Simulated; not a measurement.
# From PBEsol to G0W0: Te2Mo (layers cut from the bulk crystal), part 2 of 2

Wanted: the fundamental gap of Te2Mo (layers cut from the bulk crystal) with a many-body correction, and what it costs.

PBEsol, then G0W0 on it, plane waves, PAW. Known limits of the many-body steps: not at the basis limit; coarse mesh for a sheet; no spin-orbit coupling.

So far. Step 3 (Bands along the symmetry lines): The gap is indirect, with the least direct gap 0.52 eV higher.

## 4. The quasiparticle correction

G0W0 replaces the xc potential by the self-energy, built once from these orbitals. Only a window of levels is corrected, while the sums run over the empty bands that the input names.

This step: G0W0 on PBEsol, plane waves, PAW.

File input.yaml:

```yaml
crystal:
  lattice:
    - [3.4389077306, 0.0, 0.0]
    - [-1.7194538653, 2.978181456, 0.0]
    - [0.0, 0.0, 43.8]
  atoms:
    - { symbol: Te, position: [0.3333333333, 0.6666666667, 0.3824180727] }
    - { symbol: Mo, position: [0.6666666667, 0.3333333333, 0.4238418147] }
    - { symbol: Te, position: [0.3333333333, 0.6666666667, 0.4653490213] }
    - { symbol: Te, position: [0.6666666667, 0.3333333333, 0.5346509787] }
    - { symbol: Mo, position: [0.3333333333, 0.6666666667, 0.5761581853] }
    - { symbol: Te, position: [0.6666666667, 0.3333333333, 0.6175819273] }
  periodic: [true, true, false]
kpoints:
  mp_grid: { grid: [9, 9, 1] }
hamiltonian:
  xc: pbesol
scf:
  occupations: { method: fixed }
  convergence: { dr2_threshold: 1.0e-10 }
gw:
  n_empty_bands: 1018
  ecut_chi: 100.0
  qp_bands: [v2, c2]
  qp_kpoints: band_edges
  screening: { model: contour_deformation }
```

Started as:

```sh
$ dft run input.yaml --threads 32 --pin off --max-ram 129024MiB --backend cuda --events-out ev --progress --plain --runs-dir out --devices 1 --max-vram 157GiB  # rebuilt from the run's record
```

Numbers of over 12 decimals in the logs are rounded to 6 here.

Output:

```text
GPUs: using 1 of 1 available (devices: 1).
[...]
Crystal: 6 atoms, lattice volume = 448.586 Å³
Basis set: ecut = 420 eV, 8715 PW (Γ)
Bands: 56, of which v1, the nominal top of the filled ones, is band 46 counted from 1 (45 counted from 0)
Symmetry: 12 space group operations
[...]
k-points: 12 of 81
[...]
SCF iter   1: F=—  HF=-37402.563673 eV  |F-HF|=—  |Δ(HF+E_count)|=         —  Δρ=3.46e-3  dr2=1.17e-1  ethr=1.77e-3  ⟨swp⟩=7.7  Hψ=3070  notcnv=0  defer=88
[...]
SCF iter   6: F=—  HF=-37402.562151 eV  |F-HF|=—  |Δ(HF+E_count)|=   5.39e-7  Δρ=5.75e-5  dr2=1.87e-5  ethr=2.91e-7  ⟨swp⟩=3.4  Hψ=1114  notcnv=0  defer=92
[...]
SCF iter  11: F=—  HF=-37402.562163 eV  |F-HF|=—  |Δ(HF+E_count)|=   1.49e-9  Δρ=1.65e-7  dr2=6.47e-10  ethr=6.47e-12  ⟨swp⟩=3.4  Hψ=1386  notcnv=0  defer=82
[...]
SCF iter  13: F=-37402.562163 eV  HF=-37402.562163 eV  |F-HF|=1.82e-10  |Δ(HF+E_count)|=  2.55e-10  Δρ=2.65e-8  dr2=5.33e-12  ethr=1.00e-12  ⟨swp⟩=2.4  Hψ=1931  notcnv=0
SCF 1 converged in 13 iterations: F = -37402.562163 eV  dr2 = 5.33e-12
[...]
NSCF: frozen V_eff on 12 k-points
the band table was solved once the SCF had ended and its energy, with any forces and stress, was formed, with the checks that follow a solve (3613 applications of the Hamiltonian). They found nothing against the state; the energy, forces and stress were not computed again (output.eigenvalues in the input reference)
[...]
G₀W₀ screening: q 1/12
[... further progress lines ...]
[...]
SCF converged after 13 iterations
Free energy (F): -37402.562163 eV
[...]
Internal energy: -37402.562163 eV  (E = F + TS)
E sigma→0 (E₀):  -37402.562163 eV
Fermi energy:    -4.584793 eV
[...]
--- Band table (eV; the first three rows and the last of 12) ---
[... rows of the band table ...]
  ° read free of the cell's end (the report's vacuum.weakly_bound_levels)
--- G₀W₀: contour deformation, 7 samples at zero and on the imaginary axis and 2 off it, 81 q-points, 1018 empty bands' worth ---
  eigenvalues of the whole cell's RPA ε∞ on this k-mesh (on a slab, of 1 + 4πα/V) = 1.2815, 6.8654, 6.8654; static W/v taken at q = 0 is 0.302517
  bands read: the sum over 1064 bands ends inside a degenerate multiplet in 2 slots, whose members it reads at an even weight; the widest, k=0: bands 1064 to 1065 (counted from 1) at 1/2 each
  gw.qp_kpoints: band_edges: 10 of 12 stored k-points solved, in 1 pass; an edge of the gap read off the rows below is read off those points alone
    valence top: of the k-points left out ik 5 came nearest to being solved in a further pass, in band 46 (counted from 1, as in the quasiparticle table): it holds the edge there only if its correction is more favourable than any solved in that band by at least 0.396 eV; those differ by 0.287 eV
    conduction bottom: of the k-points left out ik 2 came nearest to being solved in a further pass, in band 47 (counted from 1, as in the quasiparticle table): it holds the edge there only if its correction is more favourable than any solved in that band by at least 0.469 eV; those differ by 0.248 eV
    ik  band        ε_KS         Σx   Σc(E_QP)       V_xc       Z   E_QP_lin       E_QP  E_QP is
     0    45     -5.6320   -19.9492     0.8040   -19.2446  0.7166    -5.5328    -5.5326  root
     0    46     -4.5848   -18.0479     0.2835   -17.7197  0.7322    -4.6296    -4.6295  root
     0    47     -1.6035   -12.7162    -4.0447   -17.0658  0.7171    -1.2950    -1.2986  root
     0    48     -1.6035   -12.7162    -4.0447   -17.0658  0.7171    -1.2950    -1.2986  root
     1    45     -5.5913   -18.0124     0.9105   -17.0219  0.7206    -5.6714    -5.6712  root
     1    46     -4.7114   -17.7306     0.4318   -17.1990  0.7377    -4.8114    -4.8112  root
     1    47     -2.2112   -12.9965    -3.9898   -17.3615  0.7220    -1.8314    -1.8361  root
     1    48     -2.1403   -12.6463    -4.0076   -17.0139  0.7156    -1.7754    -1.7803  root
     3    45     -5.4447   -17.9780     0.9502   -16.9193  0.7222    -5.5536    -5.5532  root
     3    46     -5.3049   -18.2686     0.8187   -17.3843  0.7216    -5.3706    -5.3705  root
     3    47     -3.4858   -13.9690    -3.9200   -18.3444  0.7123    -3.0236    -3.0304  root
     3    48     -3.1622   -13.7414    -4.0687   -18.2540  0.7078    -2.7104    -2.7184  root
     4    45     -5.1741   -16.7539     0.8482   -15.6702  0.7408    -5.4110    -5.4096  root
     4    46     -4.9128   -17.1044     0.6898   -16.2233  0.7417    -5.1050    -5.1041  root
     4    47     -3.2468   -16.0280    -4.0810   -20.6622  0.6937    -2.6815    -2.6936  root
     4    48     -3.1850   -14.4550    -4.2858   -19.2381  0.6987    -2.6771    -2.6877  root
     6    45     -5.4879   -18.7730     0.9033   -17.8846  0.7058    -5.4730    -5.4730  root
     6    46     -5.3523   -18.8464     0.8127   -18.0474  0.7106    -5.3386    -5.3386  root
     6    47     -3.7623   -13.4015    -3.4664   -17.2590  0.7260    -3.3672    -3.3712  root
     6    48     -3.3140   -13.3540    -3.7459   -17.5103  0.7193    -2.8982    -2.9037  root
     7    45     -5.2817   -17.6206     0.7106   -16.8499  0.7181    -5.3420    -5.3418  root
     7    46     -5.1170   -17.8194     0.6505   -17.1064  0.7222    -5.1796    -5.1795  root
     7    47     -3.6194   -14.2128    -3.7203   -18.3920  0.7144    -3.1544    -3.1605  root
     7    48     -3.1925   -14.3279    -3.9197   -18.7012  0.7067    -2.7310    -2.7390  root
     8    45     -5.2074   -16.8248     0.6388   -16.0767  0.7242    -5.3169    -5.3166  root
     8    46     -4.9723   -17.3655     0.5127   -16.7770  0.7259    -5.0482    -5.0480  root
     8    47     -3.2781   -15.6321    -4.1176   -20.2840  0.6956    -2.7325    -2.7439  root
     8    48     -3.1751   -15.5886    -4.2315   -20.3486  0.6921    -2.6348    -2.6465  root
     9    45     -5.3541   -18.2479     0.6831   -17.5936  0.7063    -5.3255    -5.3254  root
     9    46     -5.1921   -18.3894     0.6129   -17.7984  0.7107    -5.1701    -5.1701  root
     9    47     -3.8477   -13.7776    -3.4486   -17.6411  0.7233    -3.4284    -3.4328  root
     9    48     -3.2636   -13.5305    -3.7626   -17.7081  0.7161    -2.8426    -2.8486  root
    10    45     -5.2069   -17.5893     0.4701   -17.1425  0.7099    -5.1837    -5.1836  root
    10    46     -4.9959   -18.0249     0.3270   -17.7490  0.7110    -4.9449    -4.9448  root
    10    47     -3.4932   -14.7355    -3.8606   -19.0741  0.7083    -3.0078    -3.0152  root
    10    48     -3.2572   -15.3255    -4.1580   -19.9914  0.6964    -2.7388    -2.7494  root
    11    45     -5.0422   -17.6747     0.2872   -17.4469  0.7093    -4.9828    -4.9827  root
    11    46     -4.8128   -18.1864     0.1210   -18.1610  0.7089    -4.7173    -4.7170  root
    11    47     -3.5508   -15.3821    -3.9577   -19.8546  0.7020    -3.0276    -3.0361  root
    11    48     -3.5508   -15.3821    -3.9577   -19.8546  0.7020    -3.0276    -3.0361  root
```

The job ended after 56 s (1 × NVIDIA GB200 with 32 threads of Arm Neoverse V2, shared host; peak memory 5.6 GiB; 3.4 min of CPU time).

Numbers from this step:

```
bands summed                                 : 1064
plane waves in the screening matrix          : 1013
q-points in the mesh                         : 81
G0W0 gap on the mesh                         : 1.197 eV
k of the valence top                         : 0, 0, 0
k of the conduction bottom                   : 0.2222, 0.2222, 0
starting gap on the mesh                     : 0.7370 eV
Z at the valence top                         : 0.7322
Z at the conduction bottom                   : 0.7233
least direct G0W0 gap on the computed points : 1.681 eV
```

The gap on the mesh goes from 0.74 eV to 1.20 eV, a correction of +0.46 eV. Between the two edge states, bare exchange in place of the xc potential would open the gap by 4.19 eV, and correlation takes back 3.73 eV.

Limits: finite bands, cutoff and mesh; coarse mesh for a sheet; no spin-orbit coupling. v1 is the top filled band, c1 the lowest empty one. Levels before and after the correction, in eV, zero at the valence-band top of each column:

|  | conduction bottom | valence top |
| --- | --- | --- |
| Kohn-Sham | 0.74 | 0.00 |
| G0W0 | 1.20 | 0.00 |

|  | level | occupation | energy (eV) |
| --- | --- | --- | --- |
| Kohn-Sham | Γ v2 | 2 | -1.047 |
| Kohn-Sham | Γ v1 | 2 | 0.000 |
| Kohn-Sham | Γ c1-c2 | 0 | 2.981 |
| Kohn-Sham | (0.222 0.222 0) v2 | 2 | -0.769 |
| Kohn-Sham | (0.222 0.222 0) v1 | 2 | -0.607 |
| Kohn-Sham | (0.222 0.222 0) c1 | 0 | 0.737 |
| Kohn-Sham | (0.222 0.222 0) c2 | 0 | 1.321 |
| G0W0 | Γ v2 | 2 | -0.903 |
| G0W0 | Γ v1 | 2 | 0.000 |
| G0W0 | Γ c1-c2 | 0 | 3.331 |
| G0W0 | (0.222 0.222 0) v2 | 2 | -0.696 |
| G0W0 | (0.222 0.222 0) v1 | 2 | -0.541 |
| G0W0 | (0.222 0.222 0) c1 | 0 | 1.197 |
| G0W0 | (0.222 0.222 0) c2 | 0 | 1.781 |

The parts of the quasiparticle energy at the two band edges (eV; QP = start + Σx + Σc − Vxc):

| run | edge | start | Σx | Σc | Vxc | Z | QP |
| --- | --- | --- | --- | --- | --- | --- | --- |
| G0W0 | valence top | -4.58 | -18.05 | 0.28 | -17.72 | 0.73 | -4.63 |
| G0W0 | conduction bottom | -3.85 | -13.78 | -3.45 | -17.64 | 0.72 | -3.43 |

## 5. What spin-orbit coupling does to the gap

Spin-orbit coupling can split or shift the edges; a non-collinear run measures by how much.

This step: DFT, PBEsol with spin-orbit coupling, plane waves, PAW.

input.yaml, the sections that differ from step 4:

```yaml
kpoints:
  mp_grid: { grid: [6, 6, 1] }
  band_path:
    path:
      - [0.0, 0.0, 0.0]
      - [0.5, 0.0, 0.0]
      - [0.3333333333, 0.3333333333, 0.0]
      - [0.2222222222, 0.2222222222, 0.0]
    npoints: 1
scf:
  occupations: { method: fermi_dirac, width: 0.02 }
  n_extra_bands: 12
magnetization:
  noncollinear: true
  spin_orbit: true
output:
  eigenvalues: true
  forces: true
  stress: true
# crystal, hamiltonian: as in step 4
# gw: removed
```

Output:

```text
[...]
GPUs: using 1 of 1 available (devices: 1).
[...]
non-collinear run that drives no moment, with spin-orbit: no starting moment large enough to seed its density (crystal.atoms[].spin), no starting occupations that ask for one, no magnetisation constraint and no magnetic field, so the semilocal B_xc is pinned to zero
[...]
GPU FFT provider: cuFFT
GPU libraries: cuBLAS 13.8.1, cuFFT 12.4.0, cuSOLVER 12.3.2
[...]
Crystal: 6 atoms, lattice volume = 448.586 Å³
Basis set: ecut = 420 eV, 8715 PW (Γ), exchange–correlation on 48×48×600 points (8 copies of the dense FFT grid, shifted against one another)
Bands: 104, of which v1, the nominal top of the filled ones, is band 92 counted from 1 (91 counted from 0)
Symmetry: 12 space group operations + 12 with time reversal
[...]
k-points: 7 of 36
Projection manifold: j_resolved (fully-relativistic pseudo-atomic orbitals)
[...]
GPU buffer pool allocated for 172800 grid points (all kernels)
[...]
SCF iter   1: F=—  HF=-37416.876674 eV  |F-HF|=—  |Δ(HF+E_count)|=         —  Δρ=2.80e-2  dr2=4.66e0  dr2_m=0.00e0 (ungated)  ethr=3.10e-3  |M|=0.00e0 ∫|m|=0.00e0 μB  |m|>n=0.0e0 m-floor=0.0e0 τ_xc=0.0e0  β_m=0.30  ⟨swp⟩=11.7  Hψ=2459  notcnv=0
[...]
spin=Noncollinear: Resta preconditioning applied to the charge; magnetization (m_x, m_y, m_z) channels mix plain (no charge-response kernel on spin).
SCF iter   2: F=—  HF=-37415.901580 eV  |F-HF|=—  |Δ(HF+E_count)|=   9.75e-1  Δρ=1.36e-2  dr2=1.70e0  dr2_m=0.00e0 (ungated)  ethr=3.10e-3  |M|=0.00e0 ∫|m|=0.00e0 μB  |m|>n=0.0e0 m-floor=0.0e0 τ_xc=0.0e0  β_m=0.39  ⟨swp⟩=3.0  Hψ=639  notcnv=0  defer=36
[...]
SCF iter  12: F=-37415.448899 eV  HF=-37415.448899 eV  |F-HF|=2.52e-8  |Δ(HF+E_count)|=   6.92e-9  Δρ=1.44e-6  dr2=3.12e-8  dr2_m=0.00e0 (ungated)  ethr=1.09e-10  |M|=0.00e0 ∫|m|=0.00e0 μB  |m|>n=0.0e0 m-floor=0.0e0 τ_xc=0.0e0  ⟨swp⟩=3.1  Hψ=1241  notcnv=0
SCF 1 converged in 12 iterations: F = -37415.448899 eV  dr2 = 3.12e-8
[...]
SCF converged after 12 iterations
Magnetization: |M| = 0.0000 μB,  M = (+0.0000, +0.0000, +0.0000) μB
Absolute magnetization: 0.0000 μB (∫|m|)
  site 0: m = (+0.0000, +0.0000, +0.0000) μB, |m| = 0.0000 μB  (R = 1.11 Å)
  site 1: m = (+0.0000, +0.0000, +0.0000) μB, |m| = 0.0000 μB  (R = 1.11 Å)
  site 2: m = (+0.0000, +0.0000, +0.0000) μB, |m| = 0.0000 μB  (R = 1.11 Å)
  site 3: m = (+0.0000, +0.0000, +0.0000) μB, |m| = 0.0000 μB  (R = 1.11 Å)
  site 4: m = (+0.0000, +0.0000, +0.0000) μB, |m| = 0.0000 μB  (R = 1.11 Å)
  site 5: m = (+0.0000, +0.0000, +0.0000) μB, |m| = 0.0000 μB  (R = 1.11 Å)
Free energy (F): -37415.448899 eV
[...]
Internal energy: -37415.448899 eV  (E = F + TS)
E sigma→0 (E₀):  -37415.448899 eV
Fermi energy:    -4.207531 eV
[...]
--- Forces (eV/Å), atoms counted from 1 ---
  atom   1  Te     0.00000000    -0.00000000    -0.12960201
  atom   2  Mo    -0.00000000     0.00000000    -0.08587410
  atom   3  Te     0.00000000    -0.00000000    -0.02803930
  atom   4  Te    -0.00000000     0.00000000     0.02803930
  atom   5  Mo    -0.00000000    -0.00000000     0.08587410
  atom   6  Te    -0.00000000     0.00000000     0.12960201
  max |Σ_I F_I| component: 2.78e-17 eV/Å
--- 2D stress c σ (N/m, compression-positive) ---
        4.596768       0.000000       0.000000
        0.000000       4.596768       0.000000
        0.000000       0.000000       0.000000
  P = ½ c Tr σ = 4.5968 N/m
--- Band table (eV; the first three rows and the last of 7) ---
[... rows of the band table ...]
  ° read free of the cell's end (the report's vacuum.weakly_bound_levels)
```

The job ended after 2 s (1 × NVIDIA GB200 with 32 threads; peak memory 1.4 GiB).

Numbers from this step:

| Item | Value |
| --- | --- |
| gap | 0.7431 eV |
| valence top at | Γ |
| conduction bottom at | k = (0.222, 0.222, 0.000) |
| least direct gap | 1.190 eV |
| cell height | 43.8 Å |
| thickness between outer atoms | 10.30 Å |
| ionisation potential (top face) | 4.571 eV |
| electron affinity (top face) | 3.827 eV |

The gap is that of PBEsol.

With spin-orbit coupling the PBEsol gap goes from 0.738 eV to 0.743 eV, a change of +0.005 eV, read at the same corners and edge points and on the mesh. Added to the G0W0 gap, 1.197 eV, it gives 1.201 eV.

## 6. Outcome

```
PBEsol gap                 : 0.74 eV, indirect
G0W0 gap on the mesh       : 1.20 eV, from k = Γ to k = (0.222, 0.222, 0.000)
with the spin-orbit change : 1.20 eV
GW settings                : 9×9×1 mesh, 1018 empty bands, screening to 100 eV
known limits               : not at the basis limit; coarse mesh for a sheet
```

G0W0 changes the gap by +0.46 eV, from 0.74 eV to 1.20 eV on the mesh: the valence edge shifts by −0.04 eV and the conduction edge by +0.41 eV on the run's own scale; in a sheet such absolute shifts are far from their band limit. Z is 0.73 and 0.72 at the edges, as usual for well-defined quasiparticles. The GW step took 56 s, about 33 times the 1.7 s of the PBEsol step. The run is at finite bands, cutoff and mesh; with a second rung (461 bands and 55 eV gave 1.12 eV, 1064 bands and 100 eV 1.20 eV), a line in one over the bands estimates the limit at 1.26 eV on this mesh. The mesh in the plane is coarse for a sheet; gap and any exciton binding can still move on denser ones.

[Paths, hosts, dates, memory and timing lines, banners, echoed tables and standing remarks are left out of the program output.]

[Logs are printed without paths, hosts, clocks, repeated set-up lines and the standing remarks that a program may print on its own settings, such as how far it seeks lower states.]

[Runs of the session that timed out or met a known fault of the program may be left out.]

[Cells called generated may have been cut or substituted from an entry of the Crystallography Open Database or the Materials Project.]

[Hosts, paths, dates, database ids (printed as entryN), source tags and the programs' standing remarks are cut or masked in the printed files.]
